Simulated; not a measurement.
# CaAl2SiO6 (C2): the host for defect calculations, part 3 of 3

Aim: the runs on the perfect crystal CaAl2SiO6 (C2) that a defect calculation needs first.

Plane-wave PAW DFT, PBEsol; single point of the host's primitive cell on a dense mesh; PAW set soft_1 (the session's first sound run).

So far: Starting point; Primitive cell on a dense mesh; Self-consistent run; Defect free supercell relaxed from its symmetric sites.

## Step 5: Defect free supercell relaxed from displaced atoms

This step: plane-wave PAW DFT, PBEsol; relaxation of the defect-free supercell from random displacements, a test of the host's stability; PAW set soft_1.

Input file pristine.rattled/input.yaml:

```yaml
crystal:
  lattice:
    - [-1.4568410419, 8.6226629668, 5.072811741]
    - [8.1683536812, 0.0, 5.0865348778]
    - [9.6251947232, 8.6226629668, 0.0137231368]
  atoms:
    - { symbol: Ca, position: [0.3440800727, 0.6559199273, 0.3440800727] }
    - { symbol: Ca, position: [0.3440800727, 0.6559199273, 0.8440800727] }
    - { symbol: Ca, position: [0.8440800727, 0.1559199273, 0.3440800727] }
    - { symbol: Ca, position: [0.8440800727, 0.1559199273, 0.8440800727] }
    - { symbol: Ca, position: [0.405961471, 0.094038529, 0.405961471] }
    - { symbol: Ca, position: [0.405961471, 0.094038529, 0.905961471] }
    - { symbol: Ca, position: [0.905961471, 0.594038529, 0.405961471] }
    - { symbol: Ca, position: [0.905961471, 0.594038529, 0.905961471] }
    - { symbol: Al, position: [0.2887516827, 0.6736288073, 0.1114630884] }
    - { symbol: Al, position: [0.2887516827, 0.6736288073, 0.6114630884] }
    - { symbol: Al, position: [0.7887516827, 0.1736288073, 0.1114630884] }
    - { symbol: Al, position: [0.7887516827, 0.1736288073, 0.6114630884] }
    - { symbol: Al, position: [0.1114630884, 0.9261564215, 0.2887516827] }
    - { symbol: Al, position: [0.1114630884, 0.9261564215, 0.7887516827] }
    - { symbol: Al, position: [0.6114630884, 0.4261564215, 0.2887516827] }
    - { symbol: Al, position: [0.6114630884, 0.4261564215, 0.7887516827] }
    - { symbol: Al, position: [0.0443881882, 0.9556118118, 0.0443881882] }
    - { symbol: Al, position: [0.0443881882, 0.9556118118, 0.5443881882] }
    - { symbol: Al, position: [0.5443881882, 0.4556118118, 0.0443881882] }
    - { symbol: Al, position: [0.5443881882, 0.4556118118, 0.5443881882] }
    - { symbol: Al, position: [0.2050984466, 0.2949015534, 0.2050984466] }
    - { symbol: Al, position: [0.2050984466, 0.2949015534, 0.7050984466] }
    - { symbol: Al, position: [0.7050984466, 0.7949015534, 0.2050984466] }
    - { symbol: Al, position: [0.7050984466, 0.7949015534, 0.7050984466] }
    - { symbol: Si, position: [0.4599589922, 0.0730122933, 0.1362963257] }
    - { symbol: Si, position: [0.4599589922, 0.0730122933, 0.6362963257] }
    - { symbol: Si, position: [0.9599589922, 0.5730122933, 0.1362963257] }
    - { symbol: Si, position: [0.9599589922, 0.5730122933, 0.6362963257] }
    - { symbol: Si, position: [0.1362963257, 0.3307323888, 0.4599589922] }
    - { symbol: Si, position: [0.1362963257, 0.3307323888, 0.9599589922] }
    - { symbol: Si, position: [0.6362963257, 0.8307323888, 0.4599589922] }
    - { symbol: Si, position: [0.6362963257, 0.8307323888, 0.9599589922] }
    - { symbol: O, position: [0.3422574727, 0.5211107183, 0.0742250028] }
    - { symbol: O, position: [0.3422574727, 0.5211107183, 0.5742250028] }
    - { symbol: O, position: [0.8422574727, 0.0211107183, 0.0742250028] }
    - { symbol: O, position: [0.8422574727, 0.0211107183, 0.5742250028] }
    - { symbol: O, position: [0.2156302387, 0.8593990436, 0.0126315867] }
    - { symbol: O, position: [0.2156302387, 0.8593990436, 0.5126315867] }
    - { symbol: O, position: [0.7156302387, 0.3593990436, 0.0126315867] }
    - { symbol: O, position: [0.7156302387, 0.3593990436, 0.5126315867] }
    - { symbol: O, position: [0.1753253178, 0.5485496223, 0.3095435598] }
    - { symbol: O, position: [0.1753253178, 0.5485496223, 0.8095435598] }
    - { symbol: O, position: [0.6753253178, 0.0485496223, 0.3095435598] }
    - { symbol: O, position: [0.6753253178, 0.0485496223, 0.8095435598] }
    - { symbol: O, position: [0.0742250028, 0.0624068063, 0.3422574727] }
    - { symbol: O, position: [0.0742250028, 0.0624068063, 0.8422574727] }
    - { symbol: O, position: [0.5742250028, 0.5624068063, 0.3422574727] }
    - { symbol: O, position: [0.5742250028, 0.5624068063, 0.8422574727] }
    - { symbol: O, position: [0.0126315867, 0.912339131, 0.2156302387] }
    - { symbol: O, position: [0.0126315867, 0.912339131, 0.7156302387] }
    - { symbol: O, position: [0.5126315867, 0.412339131, 0.2156302387] }
    - { symbol: O, position: [0.5126315867, 0.412339131, 0.7156302387] }
    - { symbol: O, position: [0.3095435598, 0.9665815001, 0.1753253178] }
    - { symbol: O, position: [0.3095435598, 0.9665815001, 0.6753253178] }
    - { symbol: O, position: [0.8095435598, 0.4665815001, 0.1753253178] }
    - { symbol: O, position: [0.8095435598, 0.4665815001, 0.6753253178] }
    - { symbol: O, position: [0.4062696164, 0.2112439977, 0.1760809497] }
    - { symbol: O, position: [0.4062696164, 0.2112439977, 0.6760809497] }
    - { symbol: O, position: [0.9062696164, 0.7112439977, 0.1760809497] }
    - { symbol: O, position: [0.9062696164, 0.7112439977, 0.6760809497] }
    - { symbol: O, position: [0.0352419702, 0.4085929395, 0.2305128474] }
    - { symbol: O, position: [0.0352419702, 0.4085929395, 0.7305128474] }
    - { symbol: O, position: [0.5352419702, 0.9085929395, 0.2305128474] }
    - { symbol: O, position: [0.5352419702, 0.9085929395, 0.7305128474] }
    - { symbol: O, position: [0.0727859213, 0.6915509471, 0.4534977492] }
    - { symbol: O, position: [0.0727859213, 0.6915509471, 0.9534977492] }
    - { symbol: O, position: [0.5727859213, 0.1915509471, 0.4534977492] }
    - { symbol: O, position: [0.5727859213, 0.1915509471, 0.9534977492] }
    - { symbol: O, position: [0.1760809497, 0.2064054362, 0.4062696164] }
    - { symbol: O, position: [0.1760809497, 0.2064054362, 0.9062696164] }
    - { symbol: O, position: [0.6760809497, 0.7064054362, 0.4062696164] }
    - { symbol: O, position: [0.6760809497, 0.7064054362, 0.9062696164] }
    - { symbol: O, position: [0.2305128474, 0.325652243, 0.0352419702] }
    - { symbol: O, position: [0.2305128474, 0.325652243, 0.5352419702] }
    - { symbol: O, position: [0.7305128474, 0.825652243, 0.0352419702] }
    - { symbol: O, position: [0.7305128474, 0.825652243, 0.5352419702] }
    - { symbol: O, position: [0.4534977492, 0.7821653824, 0.0727859213] }
    - { symbol: O, position: [0.4534977492, 0.7821653824, 0.5727859213] }
    - { symbol: O, position: [0.9534977492, 0.2821653824, 0.0727859213] }
    - { symbol: O, position: [0.9534977492, 0.2821653824, 0.5727859213] }
basis:
  ecutwfc: 420
  xc_grid: 2
hamiltonian:
  xc: pbesol
  pseudopotentials: { kind: paw, paw: { folder: soft_1 }, xc_functional: pbe }
kpoints:
  mp_grid: { grid: [1, 1, 1], shift: [0.25, 0.25, 0.25] }
scf:
  occupations: { method: fermi_dirac, width: 0.01 }
  max_iter: 80
output:
  forces: true
relax:
  f_tol: 0.01
  max_steps: 120
  random_displacement: { amplitude: 0.08, seed: 7755 }
checkpoint:
  write: "../pristine.rattled.run"
  compress: false
  write_wavefunctions: false
  write_every: 100000
```

The run is started by

```sh
$ dft run input.yaml --threads 4 --pin off --max-ram 7536MiB --backend cpu --events-out ev --progress --plain --runs-dir out
```

Numbers of over 12 decimals in the logs are rounded to 6 here.

What it wrote:

```text
[...]
Crystal: 80 atoms, lattice volume = 842.379 Å³
Basis set: ecut = 420 eV, 16435 PW (Γ), exchange–correlation on 144×144×180 points (8 copies of the dense FFT grid, shifted against one another)
Bands: 304, of which v1, the nominal top of the filled ones, is band 224 counted from 1 (223 counted from 0)
Symmetry: 1 space group operations
k-points: 1
[...]
SCF iter   1: F=—  HF=-54791.024236 eV  |F-HF|=—  |Δ(HF+E_count)|=         —  Δρ=9.34e-2  dr2=1.07e2  ethr=3.10e-3  ⟨swp⟩=7.0  Hψ=1449  notcnv=0  defer=55
[...]
SCF iter   9: F=-54754.091751 eV  HF=-54754.091751 eV  |F-HF|=5.80e-7  |Δ(HF+E_count)|=   1.48e-5  Δρ=1.84e-5  dr2=2.23e-6  ethr=5.58e-10  ⟨swp⟩=3.0  Hψ=1130  notcnv=0
SCF 1 converged in 9 iterations: F = -54754.091751 eV  dr2 = 2.23e-6
[...]
relax step   1: F+E_penalty+E_count = -54754.09175111 eV  Δ(F+E_penalty+E_count) = +0.000e0 eV  max|allowed force component| = 4.416e0 eV/Å  Δτ_max = 0.0000 Å  (9 SCF iters, dr2 threshold 2.50e-6 eV, accepted)
[... the SCF cycles and remarks between the steps are left out from here to the last step ...]
relax step   2: F+E_penalty+E_count = -54757.48154706 eV  Δ(F+E_penalty+E_count) = -3.390e0 eV  max|allowed force component| = 3.002e0 eV/Å  Δτ_max = 0.1196 Å  (6 SCF iters, dr2 threshold 1.00e-4 eV, accepted)
relax step   3: F+E_penalty+E_count = -54759.14423914 eV  Δ(F+E_penalty+E_count) = -1.663e0 eV  max|allowed force component| = 1.326e-1 eV/Å  Δτ_max = 0.0916 Å  (6 SCF iters, dr2 threshold 1.00e-4 eV, accepted)
relax step   4: F+E_penalty+E_count = -54759.16766012 eV  Δ(F+E_penalty+E_count) = -2.342e-2 eV  max|allowed force component| = 2.242e-2 eV/Å  Δτ_max = 0.0278 Å  (7 SCF iters, dr2 threshold 1.10e-6 eV, accepted)
SCF iter   1: F=—  HF=-54759.168218 eV  |F-HF|=—  |Δ(HF+E_count)|=         —  Δρ=2.78e-4  dr2=5.97e-4  ethr=1.42e-6  ⟨swp⟩=3.0  Hψ=775  notcnv=0  defer=73
[...]
SCF iter   6: F=-54759.168100 eV  HF=-54759.168100 eV  |F-HF|=2.12e-8  |Δ(HF+E_count)|=   3.60e-8  Δρ=2.28e-6  dr2=3.25e-8  ethr=2.23e-11  ⟨swp⟩=4.0  Hψ=825  notcnv=0
SCF 5 converged in 6 iterations: F = -54759.168100 eV  dr2 = 3.25e-8
relax step   5: F+E_penalty+E_count = -54759.16810008 eV  Δ(F+E_penalty+E_count) = -4.400e-4 eV  max|allowed force component| = 3.143e-3 eV/Å  Δτ_max = 0.0039 Å  (6 SCF iters, accepted)
SCF converged after 6 iterations
Free energy (F): -54759.168100 eV
[...]
Internal energy: -54759.168100 eV  (E = F + TS)
E sigma→0 (E₀):  -54759.168100 eV
Fermi energy:    9.158033 eV
[...]
--- Forces (eV/Å), atoms counted from 1 ---
  atom   1  Ca     0.00067511     0.00083083    -0.00012443
  atom   2  Ca     0.00015061     0.00007373    -0.00006295
  atom   3  Ca    -0.00064202     0.00020689     0.00002038
  atom   4  Ca    -0.00012980    -0.00039235    -0.00074093
  atom   5  Ca    -0.00119681    -0.00059308    -0.00003530
  atom   6  Ca    -0.00122702     0.00087480     0.00034754
  atom   7  Ca     0.00105954    -0.00036815     0.00096684
  atom   8  Ca     0.00002019     0.00003267     0.00020607
  atom   9  Al     0.00071413    -0.00061254    -0.00002229
  atom  10  Al     0.00140654    -0.00271490    -0.00066838
  atom  11  Al     0.00168877    -0.00065831    -0.00005427
  atom  12  Al    -0.00015345    -0.00026448     0.00077065
  atom  13  Al    -0.00075246     0.00079226     0.00005713
  atom  14  Al     0.00012293     0.00015647    -0.00086572
  atom  15  Al     0.00073526    -0.00009111    -0.00070622
  atom  16  Al    -0.00042543     0.00174381     0.00019117
  atom  17  Al     0.00067086     0.00135166     0.00006845
  atom  18  Al    -0.00156955     0.00020060     0.00052578
  atom  19  Al    -0.00074695     0.00111176    -0.00283556
  atom  20  Al     0.00154247    -0.00087573     0.00055084
  atom  21  Al     0.00002891     0.00058906    -0.00115863
  atom  22  Al     0.00314179     0.00032046     0.00091809
  atom  23  Al     0.00053417    -0.00026138     0.00024231
  atom  24  Al    -0.00297001     0.00009488     0.00039228
  atom  25  Si     0.00007898     0.00257295     0.00030675
  atom  26  Si    -0.00099679     0.00123479    -0.00071202
  atom  27  Si    -0.00050701     0.00022848    -0.00071140
  atom  28  Si    -0.00030413     0.00057384     0.00160352
  atom  29  Si    -0.00246555    -0.00055613    -0.00030008
  atom  30  Si     0.00059589    -0.00003368     0.00013089
  atom  31  Si     0.00018187     0.00105693    -0.00109763
  atom  32  Si     0.00058142    -0.00092921     0.00164653
  atom  33  O      0.00137519    -0.00093169    -0.00005439
  atom  34  O     -0.00129749     0.00058919    -0.00009921
  atom  35  O     -0.00082858    -0.00004303    -0.00122322
  atom  36  O      0.00127026    -0.00005206    -0.00150098
  atom  37  O     -0.00154398     0.00084099    -0.00054330
  atom  38  O     -0.00048399     0.00143564    -0.00083894
  atom  39  O     -0.00132257    -0.00020599    -0.00043808
  atom  40  O     -0.00080896    -0.00084894    -0.00151141
[...]
atom  69  O      0.00211862    -0.00155650    -0.00042014
  atom  70  O      0.00126769    -0.00131655    -0.00018342
  atom  71  O      0.00041978    -0.00125445     0.00089929
  atom  72  O      0.00067207    -0.00014310     0.00028329
  atom  73  O     -0.00012148     0.00171255     0.00041755
  atom  74  O      0.00037480     0.00111184    -0.00032148
  atom  75  O      0.00012410    -0.00139876    -0.00081377
  atom  76  O      0.00050326    -0.00005013    -0.00007412
  atom  77  O      0.00027559     0.00092356     0.00035319
  atom  78  O      0.00000032     0.00030954     0.00047486
  atom  79  O     -0.00171933     0.00037315     0.00025601
  atom  80  O     -0.00083395     0.00083027    -0.00000695
  max |Σ_I F_I| component: 7.11e-5 eV/Å
--- Relaxed structure (5 steps of the walk, 5 accepted, 0 SCFs on fresh bases) ---
  F+E_penalty+E_count = -54759.16810008 eV   max|allowed force component| = 3.143e-3 eV/Å
  atoms:
    - { symbol: Ca, position: [0.343349, 0.655195, 0.344899] }
    - { symbol: Ca, position: [0.343359, 0.655180, 0.844898] }
    - { symbol: Ca, position: [0.843351, 0.155192, 0.344916] }
    - { symbol: Ca, position: [0.843352, 0.155193, 0.844915] }
    - { symbol: Ca, position: [0.405294, 0.093322, 0.406657] }
    - { symbol: Ca, position: [0.405249, 0.093310, 0.906681] }
    - { symbol: Ca, position: [0.905309, 0.593285, 0.406638] }
    - { symbol: Ca, position: [0.905304, 0.593315, 0.906634] }
    - { symbol: Al, position: [0.288037, 0.672875, 0.112259] }
    - { symbol: Al, position: [0.288071, 0.672887, 0.612245] }
    - { symbol: Al, position: [0.788045, 0.172889, 0.112257] }
    - { symbol: Al, position: [0.788043, 0.172860, 0.612288] }
    - { symbol: Al, position: [0.110736, 0.925459, 0.289484] }
    - { symbol: Al, position: [0.110766, 0.925457, 0.789469] }
    - { symbol: Al, position: [0.610773, 0.425453, 0.289486] }
    - { symbol: Al, position: [0.610752, 0.425451, 0.789482] }
    - { symbol: Al, position: [0.043683, 0.954883, 0.045124] }
    - { symbol: Al, position: [0.043721, 0.954880, 0.545112] }
    - { symbol: Al, position: [0.543723, 0.454916, 0.045111] }
    - { symbol: Al, position: [0.543703, 0.454855, 0.545148] }
    - { symbol: Al, position: [0.204391, 0.294181, 0.205861] }
    - { symbol: Al, position: [0.204382, 0.294151, 0.705857] }
    - { symbol: Al, position: [0.704360, 0.794151, 0.205895] }
    - { symbol: Al, position: [0.704366, 0.794184, 0.705881] }
    - { symbol: Si, position: [0.459248, 0.072292, 0.137027] }
    - { symbol: Si, position: [0.459269, 0.072293, 0.637026] }
    - { symbol: Si, position: [0.959264, 0.572294, 0.137018] }
    - { symbol: Si, position: [0.959260, 0.572280, 0.637017] }
    - { symbol: Si, position: [0.135602, 0.329975, 0.460751] }
    - { symbol: Si, position: [0.135584, 0.329984, 0.960740] }
    - { symbol: Si, position: [0.635604, 0.829982, 0.460746] }
    - { symbol: Si, position: [0.635585, 0.829954, 0.960776] }
    - { symbol: O, position: [0.341546, 0.520393, 0.074969] }
    - { symbol: O, position: [0.341510, 0.520378, 0.574990] }
    - { symbol: O, position: [0.841511, 0.020395, 0.074984] }
    - { symbol: O, position: [0.841536, 0.020394, 0.574978] }
    - { symbol: O, position: [0.214943, 0.858641, 0.013366] }
    - { symbol: O, position: [0.215001, 0.858666, 0.513313] }
    - { symbol: O, position: [0.714976, 0.358672, 0.013350] }
    - { symbol: O, position: [0.714980, 0.358645, 0.513372] }
    - { symbol: O, position: [0.174673, 0.547795, 0.310343] }
    - { symbol: O, position: [0.174635, 0.547798, 0.810327] }
    - { symbol: O, position: [0.674632, 0.047785, 0.310339] }
    - { symbol: O, position: [0.674646, 0.047773, 0.810367] }
    - { symbol: O, position: [0.073481, 0.061646, 0.343067] }
    - { symbol: O, position: [0.073467, 0.061630, 0.843070] }
    - { symbol: O, position: [0.573457, 0.561619, 0.343098] }
    - { symbol: O, position: [0.573486, 0.561653, 0.843051] }
    - { symbol: O, position: [0.011897, 0.911740, 0.216314] }
    - { symbol: O, position: [0.011952, 0.911741, 0.716280] }
    - { symbol: O, position: [0.511923, 0.411723, 0.216331] }
    - { symbol: O, position: [0.511879, 0.411716, 0.716347] }
    - { symbol: O, position: [0.308820, 0.965854, 0.176077] }
    - { symbol: O, position: [0.308847, 0.965828, 0.676091] }
    - { symbol: O, position: [0.808848, 0.465786, 0.176105] }
    - { symbol: O, position: [0.808834, 0.465841, 0.676066] }
    - { symbol: O, position: [0.405612, 0.210511, 0.176834] }
    - { symbol: O, position: [0.405613, 0.210498, 0.676847] }
    - { symbol: O, position: [0.905586, 0.710501, 0.176836] }
    - { symbol: O, position: [0.905629, 0.710493, 0.676833] }
    - { symbol: O, position: [0.034528, 0.407925, 0.231288] }
    - { symbol: O, position: [0.034504, 0.407863, 0.731278] }
    - { symbol: O, position: [0.534489, 0.907876, 0.231294] }
    - { symbol: O, position: [0.534507, 0.907887, 0.731302] }
    - { symbol: O, position: [0.072069, 0.690828, 0.454212] }
    - { symbol: O, position: [0.072049, 0.690823, 0.954218] }
    - { symbol: O, position: [0.572084, 0.190817, 0.454231] }
    - { symbol: O, position: [0.572081, 0.190818, 0.954234] }
    - { symbol: O, position: [0.175448, 0.205702, 0.406993] }
    - { symbol: O, position: [0.175414, 0.205684, 0.907011] }
    - { symbol: O, position: [0.675417, 0.705669, 0.407031] }
    - { symbol: O, position: [0.675417, 0.705692, 0.907011] }
    - { symbol: O, position: [0.229774, 0.324794, 0.036085] }
    - { symbol: O, position: [0.229813, 0.324752, 0.536089] }
    - { symbol: O, position: [0.729798, 0.824724, 0.036119] }
    - { symbol: O, position: [0.729809, 0.824794, 0.536081] }
    - { symbol: O, position: [0.452784, 0.781506, 0.073521] }
    - { symbol: O, position: [0.452805, 0.781496, 0.573533] }
    - { symbol: O, position: [0.952788, 0.281522, 0.073520] }
    - { symbol: O, position: [0.952803, 0.281513, 0.573519] }
```

It took 100 s on 4 threads of Arm Neoverse N1, shared host; peak memory 1.6 GiB.

Relaxation path:

| step | energy less that of the first step (eV) | largest force component (eV/Å) |
| --- | --- | --- |
| 1 | 0.0000 | 4.4158 |
| 2 | -3.3898 | 3.0023 |
| 3 | -5.0525 | 0.1326 |
| 4 | -5.0759 | 0.0224 |
| 5 | -5.0763 | 0.0031 |

The relaxation ends 63 meV an atom lower than the displaced start, with a largest force component of 0.0031 eV/Å.

## Step 6: Results

* supercell relaxed in its symmetry less the displaced and relaxed one: 0.000 eV
* energy an atom at one point at (¼, ¼, ¼) less that on the dense mesh: 0.000 eV

Step 5: The energy fell by 5.076 eV from the randomly displaced start; the atoms end within 0.005 Å of the sites as typed, once the mean shift is taken out. The displaced cell ends within 0.01 eV of the symmetric one relaxed in its symmetry, so no lower structure shows in this supercell. All at zero temperature.

[Logs are printed without paths, hosts, clocks, repeated set-up lines and the standing remarks that a program may print on its own settings, such as how far it seeks lower states.]

[Hosts, paths, dates, database ids (printed as entryN), source tags and the programs' standing remarks are cut or masked in the printed files.]

[Runs of the host that timed out are not shown.]

[For some hosts the program warned that the k-mesh of the response run may be too coarse for force constants and the static dielectric constant; such warnings are not always shown.]
